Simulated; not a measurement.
# V_La (−2) in a 90-atom cell of La2O3 (P-3m1)

Aim: the structure, spin and electronic states of V_La in La2O3 (P-3m1) with charge −2. The model is a cell of 90 host atoms with 1 La taken out.

Program: an electronic-structure code. Level of theory: plane-wave PAW DFT, PBEsol; relaxation and single points of a defect supercell at fixed charge in a uniform background. Results are calculated unless marked as measured.

### 1. Starting point

The cell holds 89 atoms: 35 La and 54 O. Its edges and angles: a = 11.719 Å, b = 11.719 Å, c = 12.082 Å, α = 90.0°, β = 90.0°, γ = 120.0°. It derives from La2O3 (space group P-3m1). Nearest the centre at fractional (0.556, 0.444, 0.377): O73 at 2.35 Å, O34 at 2.35 Å, O43 at 2.35 Å, O42 at 2.42 Å, O79 at 2.70 Å, O89 at 2.70 Å, O49 at 2.70 Å, O47 at 3.62 Å. The cell carries charge −2.

Structure file:

```xyz
89
Lattice="11.7186 0.0000 0.0000 -5.8593 10.1486 0.0000 0.0000 0.0000 12.0821" Properties=species:S:1:pos:R:3 pbc="T T T"
La    1.9531    1.1276    4.5587
La    0.0000    2.2552    1.4823
O     1.9531    1.1276    2.1385
O     0.0000    2.2552    3.9025
O     0.0000    0.0000    0.0000
La    1.9531    1.1276   10.5997
La    0.0000    2.2552    7.5234
O     1.9531    1.1276    8.1795
O     0.0000    2.2552    9.9435
O     0.0000    0.0000    6.0410
La    0.0000    4.5105    4.5587
La   -1.9531    5.6381    1.4823
O     0.0000    4.5105    2.1385
O    -1.9531    5.6381    3.9025
O    -1.9531    3.3829    0.0000
La    0.0000    4.5105   10.5997
La   -1.9531    5.6381    7.5234
O     0.0000    4.5105    8.1795
O    -1.9531    5.6381    9.9435
O    -1.9531    3.3829    6.0410
La   -1.9531    7.8934    4.5587
La   -3.9062    9.0210    1.4823
O    -1.9531    7.8934    2.1385
O    -3.9062    9.0210    3.9025
O    -3.9062    6.7657    0.0000
La   -1.9531    7.8934   10.5997
La   -3.9062    9.0210    7.5234
O    -1.9531    7.8934    8.1795
O    -3.9062    9.0210    9.9435
O    -3.9062    6.7657    6.0410
La    5.8593    1.1276    4.5587
La    3.9062    2.2552    1.4823
O     5.8593    1.1276    2.1385
O     3.9062    2.2552    3.9025
O     3.9062    0.0000    0.0000
La    5.8593    1.1276   10.5997
La    3.9062    2.2552    7.5234
O     5.8593    1.1276    8.1795
O     3.9062    2.2552    9.9435
O     3.9062    0.0000    6.0410
La    1.9531    5.6381    1.4823
O     3.9062    4.5105    2.1385
O     1.9531    5.6381    3.9025
O     1.9531    3.3829    0.0000
La    3.9062    4.5105   10.5997
La    1.9531    5.6381    7.5234
O     3.9062    4.5105    8.1795
O     1.9531    5.6381    9.9435
O     1.9531    3.3829    6.0410
La    1.9531    7.8934    4.5587
La    0.0000    9.0210    1.4823
O     1.9531    7.8934    2.1385
O     0.0000    9.0210    3.9025
O     0.0000    6.7657    0.0000
La    1.9531    7.8934   10.5997
La    0.0000    9.0210    7.5234
O     1.9531    7.8934    8.1795
O     0.0000    9.0210    9.9435
O     0.0000    6.7657    6.0410
La    9.7655    1.1276    4.5587
La    7.8124    2.2552    1.4823
O     9.7655    1.1276    2.1385
O     7.8124    2.2552    3.9025
O     7.8124    0.0000    0.0000
La    9.7655    1.1276   10.5997
La    7.8124    2.2552    7.5234
O     9.7655    1.1276    8.1795
O     7.8124    2.2552    9.9435
O     7.8124    0.0000    6.0410
La    7.8124    4.5105    4.5587
La    5.8593    5.6381    1.4823
O     7.8124    4.5105    2.1385
O     5.8593    5.6381    3.9025
O     5.8593    3.3829    0.0000
La    7.8124    4.5105   10.5997
La    5.8593    5.6381    7.5234
O     7.8124    4.5105    8.1795
O     5.8593    5.6381    9.9435
O     5.8593    3.3829    6.0410
La    5.8593    7.8934    4.5587
La    3.9062    9.0210    1.4823
O     5.8593    7.8934    2.1385
O     3.9062    9.0210    3.9025
O     3.9062    6.7657    0.0000
La    5.8593    7.8934   10.5997
La    3.9062    9.0210    7.5234
O     5.8593    7.8934    8.1795
O     3.9062    9.0210    9.9435
O     3.9062    6.7657    6.0410
```

Screening for the image-charge correction: ε∞ = (4.91, 4.91, 4.84), ε0 = (26.30, 26.30, 27.07), computed on the host (DFPT, PBEsol).

The cell's shortest repeat is 11.7 Å.

The total moment is held at 1 μB.

### 2. Relaxation, PBEsol

Random displacements of about 0.05 Å break the site symmetry at the start, so that the relaxation can reach a distorted minimum if there is one. Forces are taken at one point at (¼, ¼, ¼). The cell holds 2 electrons more than the neutral one, with a uniform background that keeps it neutral on the whole. The electron count is odd, so at least one spin is unpaired; this run locks the moment at 1 μB.

Input file qm2_M1.relax/input.yaml:

```yaml
crystal:
  lattice:
    - [3.90620401, -3.0e-08, 0.0]
    - [-1.95310198, 3.38287192, 0.0]
    - [0.0, 0.0, 6.04102513]
  atoms:
    - { symbol: La, position: [0.66666667, 0.33333333, 0.75461999] }
    - { symbol: La, position: [0.33333333, 0.66666667, 0.24538001] }
    - { symbol: O, position: [0.66666667, 0.33333333, 0.35399673] }
    - { symbol: O, position: [0.33333333, 0.66666667, 0.64600327] }
    - { symbol: O, position: [0.0, 0.0, 0.0] }
  supercell: [3, 3, 2]
  defects: [{ vacancy: 40 }]
total_charge: -2
basis:
  ecutwfc: 420
  xc_grid: 2
hamiltonian:
  xc: pbesol
  pseudopotentials: { kind: paw, paw: { folder: soft_1 }, xc_functional: pbe }
kpoints:
  mp_grid: { grid: [1, 1, 1], shift: [0.25, 0.25, 0.25] }
magnetization:
  spin_polarized: true
  initial_magnetization: 1
  spin_locking: { lock_magnetization: hard }
scf:
  occupations: { method: fixed }
  max_iter: 80
output:
  forces: true
  charged_corrections: { epsilon: [4.91, 4.91, 4.84], static_epsilon: [26.3, 26.3, 27.07] }
relax:
  f_tol: 0.02
  max_steps: 80
  random_displacement: { amplitude: 0.05, seed: 3940 }
checkpoint:
  write: "../qm2_M1.relax.run"
  compress: false
  write_wavefunctions: true
  write_every: 100000
```

Command:

```console
$ dft run input.yaml --threads 32 --pin off --max-ram 56524MiB --backend cuda --events-out ev --progress --plain --runs-dir out --max-vram 78GiB
```

What it wrote:

```text
Engine: dft, aarch64-unknown-linux-gnu
[...]
Pseudopotential: La, paw, valence charge 11, recommended cutoff 420 eV (normal), soft_1/La.paw
Pseudopotential: O, paw, valence charge 6, recommended cutoff 420 eV (normal), soft_1/O.paw
Functional definition: PBEsol
[...]
Crystal: 89 atoms, lattice volume = 1436.890 Å³
Basis set: ecut = 420 eV, 28079 PW (Γ), exchange–correlation on 160×160×162 points (8 copies of the dense FFT grid, shifted against one another)
Bands: 445, of which v1, the nominal top of the filled ones, is band 356 counted from 1 (355 counted from 0)
[...]
k-points: 1
[...]
SCF iter   2: F=—  HF=-246076.362970 eV  |F-HF|=—  |Δ(HF+E_count)|=    1.69e1  Δρ=1.58e-2 (↑1.54e-2 ↓1.58e-2)  dr2=1.63e1  dr2_m=1.68e-1  M=1.000 μB ∫|m|=1.146 μB  β_m=0.32  ethr=3.10e-3  ⟨swp⟩=4.5  H [...]
[...]
SCF iter  21: F=-246075.456409 eV  HF=-246075.456409 eV  |F-HF|=1.27e-7  |Δ(HF+E_count)|=   3.83e-7  Δρ=2.87e-6 (↑1.65e-6 ↓2.87e-6)  dr2=3.21e-7  dr2_m=1.32e-8  M=1.000 μB ∫|m|=1.178 μB  ethr=1.55e-10 [...]
SCF 1 converged in 21 iterations: F = -246075.456409 eV  dr2 = 3.21e-7
[...]
relax step   1: F+E_penalty+E_count = -246075.45640856 eV  Δ(F+E_penalty+E_count) = +0.000e0 eV  max|allowed force component| = 2.556e0 eV/Å  Δτ_max = 0.0000 Å  (21 SCF iters, dr2 threshold 1.00e-5 eV [...]
[...]
SCF iter   1: F=—  HF=-246079.316644 eV  |F-HF|=—  |Δ(HF+E_count)|=         —  Δρ=1.22e-2 (↑6.20e-3 ↓1.22e-2)  dr2=6.25e0  dr2_m=2.48e-1  M=1.000 μB ∫|m|=1.298 μB  β_m=0.30  ethr=8.74e-4  ⟨swp⟩=1.0  H [...]
[...]
spin=Collinear: Resta preconditioning applied to the charge; magnetization (m = ρ↑ − ρ↓) channel mixes plain (no charge-response kernel on spin).
[...]
SCF 8 converged in 15 iterations: F = -246079.178380 eV  dr2 = 5.27e-9
[...]
SCF converged after 15 iterations
[...]
```

It took 13 s on 1 × NVIDIA GB200 with 32 threads of Arm Neoverse V2, shared host; peak memory 2.3 GiB.

Relaxation path:

```tsv
step	energy less that of the first step (eV)	largest force component (eV/Å)
1	0.0000	2.5558
2	-2.8073	0.9549
3	-3.3653	0.5824
4	-3.6188	0.2515
5	-3.7037	0.1515
6	-3.7197	0.0373
7	-3.7193	0.0658
8	-3.7220	0.0152
```

Relaxation step 7 was tried and not accepted.

The atoms that moved most (Å, from the sites as typed, ahead of the random displacement, the mean shift of all atoms taken out):

```tsv
atom	dx	dy	dz	length
O42	-0.001	0.003	-0.810	0.810
O89	-0.001	0.262	0.159	0.306
O49	-0.221	-0.131	0.157	0.301
O79	0.219	-0.129	0.158	0.299
O74	0.198	-0.116	-0.088	0.246
O44	-0.196	-0.116	-0.091	0.245
O84	0.000	0.224	-0.088	0.241
O73	0.109	0.067	-0.043	0.135
```

The largest force component ends at 0.0152 eV/Å, within the tolerance of 0.02 eV/Å. The energy fell by 3.72 eV, counted from the randomly displaced start.

The atoms nearest to the centre after the run:

```tsv
atom	distance (Å)
O34	2.468
O43	2.486
O73	2.487
O79	2.994
O49	2.996
O89	3.007
O42	3.234
O47	3.587
```

### 3. Single point

Defect states can disperse in a cell of this size, so the energy is taken again at a 2×2×2 shifted mesh, on the relaxed structure. This run also reports how far each state near the gap is spread, and the spin density at the nuclei.

The sampling is now a 2×2×2 shifted mesh.

Input file qm2_M1.point/input.yaml:

```yaml
crystal:
  checkpoint: "../qm2_M1.relax.run"
  host: checkpoint
total_charge: -2
basis:
  ecutwfc: 420
  xc_grid: 2
hamiltonian:
  xc: pbesol
  pseudopotentials: { kind: paw, paw: { folder: soft_1 }, xc_functional: pbe }
kpoints:
  mp_grid: { grid: [2, 2, 2], shift: [0.5, 0.5, 0.5] }
magnetization:
  spin_polarized: true
  initial_magnetization: 1
  spin_locking: { lock_magnetization: hard }
scf:
  occupations: { method: fermi_dirac, width: 0.01 }
  max_iter: 80
output:
  forces: true
  eigenvalues: true
  charged_corrections:
    epsilon: [4.91, 4.91, 4.84]
    static_epsilon: [26.3, 26.3, 27.07]
    defect_position: [0.555556, 0.444444, 0.37731]
  eigenstates: { localisation: true }
  populations: true
  efg: {}
checkpoint:
  read: "../qm2_M1.relax.run"
  write: "../qm2_M1.point.run"
  compress: false
  write_wavefunctions: false
  write_every: 100000
```

What it wrote:

```text
crystal.checkpoint: the structure is that of <dir>, a `relax` run, at its step 8: its result, under pbesol at a charge of -2 e; 89 atoms read, 0 with a starting moment; crystal.structure_sha256 for th [...]
[...]
La: output.efg is read without spin–orbit coupling, which moves field gradients at and beside such atoms by some per cent and up to a factor of two; PAW files take it under magnetization.noncollinear  [...]
[...]
Crystal: 89 atoms, lattice volume = 1436.890 Å³
Basis set: ecut = 420 eV, 28079 PW (Γ), exchange–correlation on 160×160×162 points (8 copies of the dense FFT grid, shifted against one another)
[...]
SCF iter   1: F=—  HF=-246079.208957 eV  |F-HF|=—  |Δ(HF+E_count)|=         —  Δρ=1.84e-3 (↑5.17e-5 ↓1.84e-3)  dr2=7.52e-2  dr2_m=1.11e-2  M=1.000 μB ∫|m|=1.133 μB  β_m=0.30  ethr=1.05e-5  ⟨swp⟩=12.0  [...]
[...]
spin=Collinear: Kerker preconditioning applied to the charge; magnetization (m = ρ↑ − ρ↓) channel mixes plain (no charge-response kernel on spin).
SCF iter   2: F=—  HF=-246079.208629 eV  |F-HF|=—  |Δ(HF+E_count)|=   3.28e-4  Δρ=1.51e-3 (↑3.62e-4 ↓1.51e-3)  dr2=5.42e-2  dr2_m=5.49e-3  M=1.000 μB ∫|m|=1.131 μB  β_m=0.24  ethr=1.05e-5  ⟨swp⟩=3.8   [...]
[...]
SCF 1 converged in 21 iterations: F = -246079.207378 eV  dr2 = 1.02e-8
[...]
SCF converged after 21 iterations
[...]
--- Löwdin populations: 89 sites ---
[...]
spilling = 0.002194 (of n_electrons = 711.000000)
[...]
```

Elapsed: 13 s, on 1 × NVIDIA GB200 with 32 threads; peak memory 4.1 GiB; 2.8 min of CPU time.

Under PBEsol at a 2×2×2 shifted mesh the largest force component on this structure is 0.05 eV/Å.

States next to the filling edge at the first k-point, on the run's own zero (eigenstates.tsv). The participation number counts the atoms that a state is spread over, of 89; bands count from 0.

```tsv
spin	band	energy (eV)	occupation	participation	largest share on	share
down	349	9.354	1.00	42.4	O20	0.06
down	350	9.362	1.00	42.0	O89	0.06
down	351	9.384	1.00	43.1	O59	0.05
down	352	9.402	1.00	42.5	O79	0.06
down	353	9.476	0.93	27.1	O79	0.11
down	354	9.489	0.79	20.1	O79	0.12
down	355	9.527	0.08	13.5	O49	0.17
down	356	13.345	0.00	73.0	La2	0.03
down	357	13.388	0.00	65.5	La71	0.03
down	358	13.418	0.00	70.5	La12	0.03
down	359	13.485	0.00	57.2	La26	0.04
up	350	9.320	1.00	49.9	O40	0.04
up	351	9.342	1.00	41.0	O20	0.07
up	352	9.364	1.00	41.2	O59	0.06
up	353	9.387	1.00	35.3	O44	0.06
up	354	9.409	1.00	30.6	O74	0.11
up	355	9.439	1.00	41.7	O42	0.06
up	356	13.343	0.00	73.1	La2	0.03
up	357	13.387	0.00	65.9	La71	0.03
up	358	13.416	0.00	70.6	La65	0.03
up	359	13.483	0.00	57.3	La26	0.04
up	360	13.505	0.00	67.3	La22	0.03
```

The largest moments in the atoms' spheres: O89 0.13, O49 0.13, O79 0.12, O67 0.08, O34 0.03, O84 0.03 μB.

Contact couplings A = (2/3) μ0 ge μB gN μN ρs / (2S h), for each element's most abundant magnetic isotope:

```tsv
atom	isotope	distance from the centre (Å)	contact spin density (e/Å³)	A (MHz)
La46	139La	3.68	-0.0601	-5.7
La76	139La	3.68	-0.0583	-5.5
La37	139La	3.68	-0.0567	-5.3
La65	139La	9.06	-0.0554	-5.2
La1	139La	3.87	-0.0488	-4.6
La80	139La	3.88	-0.0468	-4.4
O89	17O	3.01	0.0465	-4.2
O49	17O	3.00	0.0465	-4.2
La31	139La	3.86	-0.0436	-4.1
La11	139La	3.88	-0.0426	-4.0
```

From the caveats of place-levels on the PBEsol run of this state at a 2×2×2 shifted mesh, each cut to its opening words:

- charge −2 (1 μB): it parts from the run at its places by a charge that spreads by about 4.9 Å along one vector (2.1 Å or more is wide), by its potential at epsilon [4.91, 4.91, [...]
- charge −2 (1 μB): its displacements don't fall off away from the defect: farther atoms stand 0.02 Å off the host's places

### 4. Summary of results

```json
{"charge": "−2", "total moment": "1.00 μB, locked in the input", "energy gained in the first finished relaxation of this state as set up": "3.72 eV, from the randomly displaced start", "largest displacement from the ideal sites": "0.81 Å", "atoms nearest to the centre": "O 2.47, O 2.49, O 2.49, O 2.99, O 3.00, O 3.01 Å", "correction by place-levels, image charge and alignment (PBEsol)": "0.99 eV", "states at the filling edge": "filled in part", "largest moment in an atom's sphere": "0.13 μB on O89; 1 other comes within a tenth of that"}
```

In words: At charge −2 the cell relaxes by 3.72 eV from its start (a figure that depends in part on that start) in its first finished relaxation; after the last one (PBEsol) atoms stand up to 0.81 Å from the ideal sites. place-levels (PBEsol) holds charge −2 at 1 μB, and puts (−1/−2) at 0.18 eV and (−2/−3) at 0.31 eV above the valence top, with a gap of 3.77 eV. The energy fell by 3.722 eV from the randomly displaced start; against the sites as typed, O42 ends farthest off, by 0.81 Å, once the mean shift is taken out. Against a neutral run at the same places, place-levels reads the difference in charge as wide (4.86 Å where it is widest against the cell, wide from 2.09 Å); the carrier so read can be that of either run. Under PBEsol at a 2×2×2 shifted mesh, some levels at the filling edge are filled in part, under a smearing of 0.01 eV. Keep in mind: PBEsol makes the gap too small and tends to spread out bound carriers; spin–orbit coupling, which can matter with heavy atoms, is left out.

[Logs are printed without paths, hosts, clocks, repeated set-up lines and the standing remarks that a program may print on its own settings, such as how far it seeks lower states.]

[Hosts, paths, dates, database ids (printed as entryN), source tags and the programs' standing remarks are cut or masked in the printed files.]

[A defect's name tells the site on which it was built; relaxed atoms can leave that site.]

[For some hosts the program warned that the k-mesh of the response run may be too coarse for force constants and the static dielectric constant; such warnings are not shown here.]
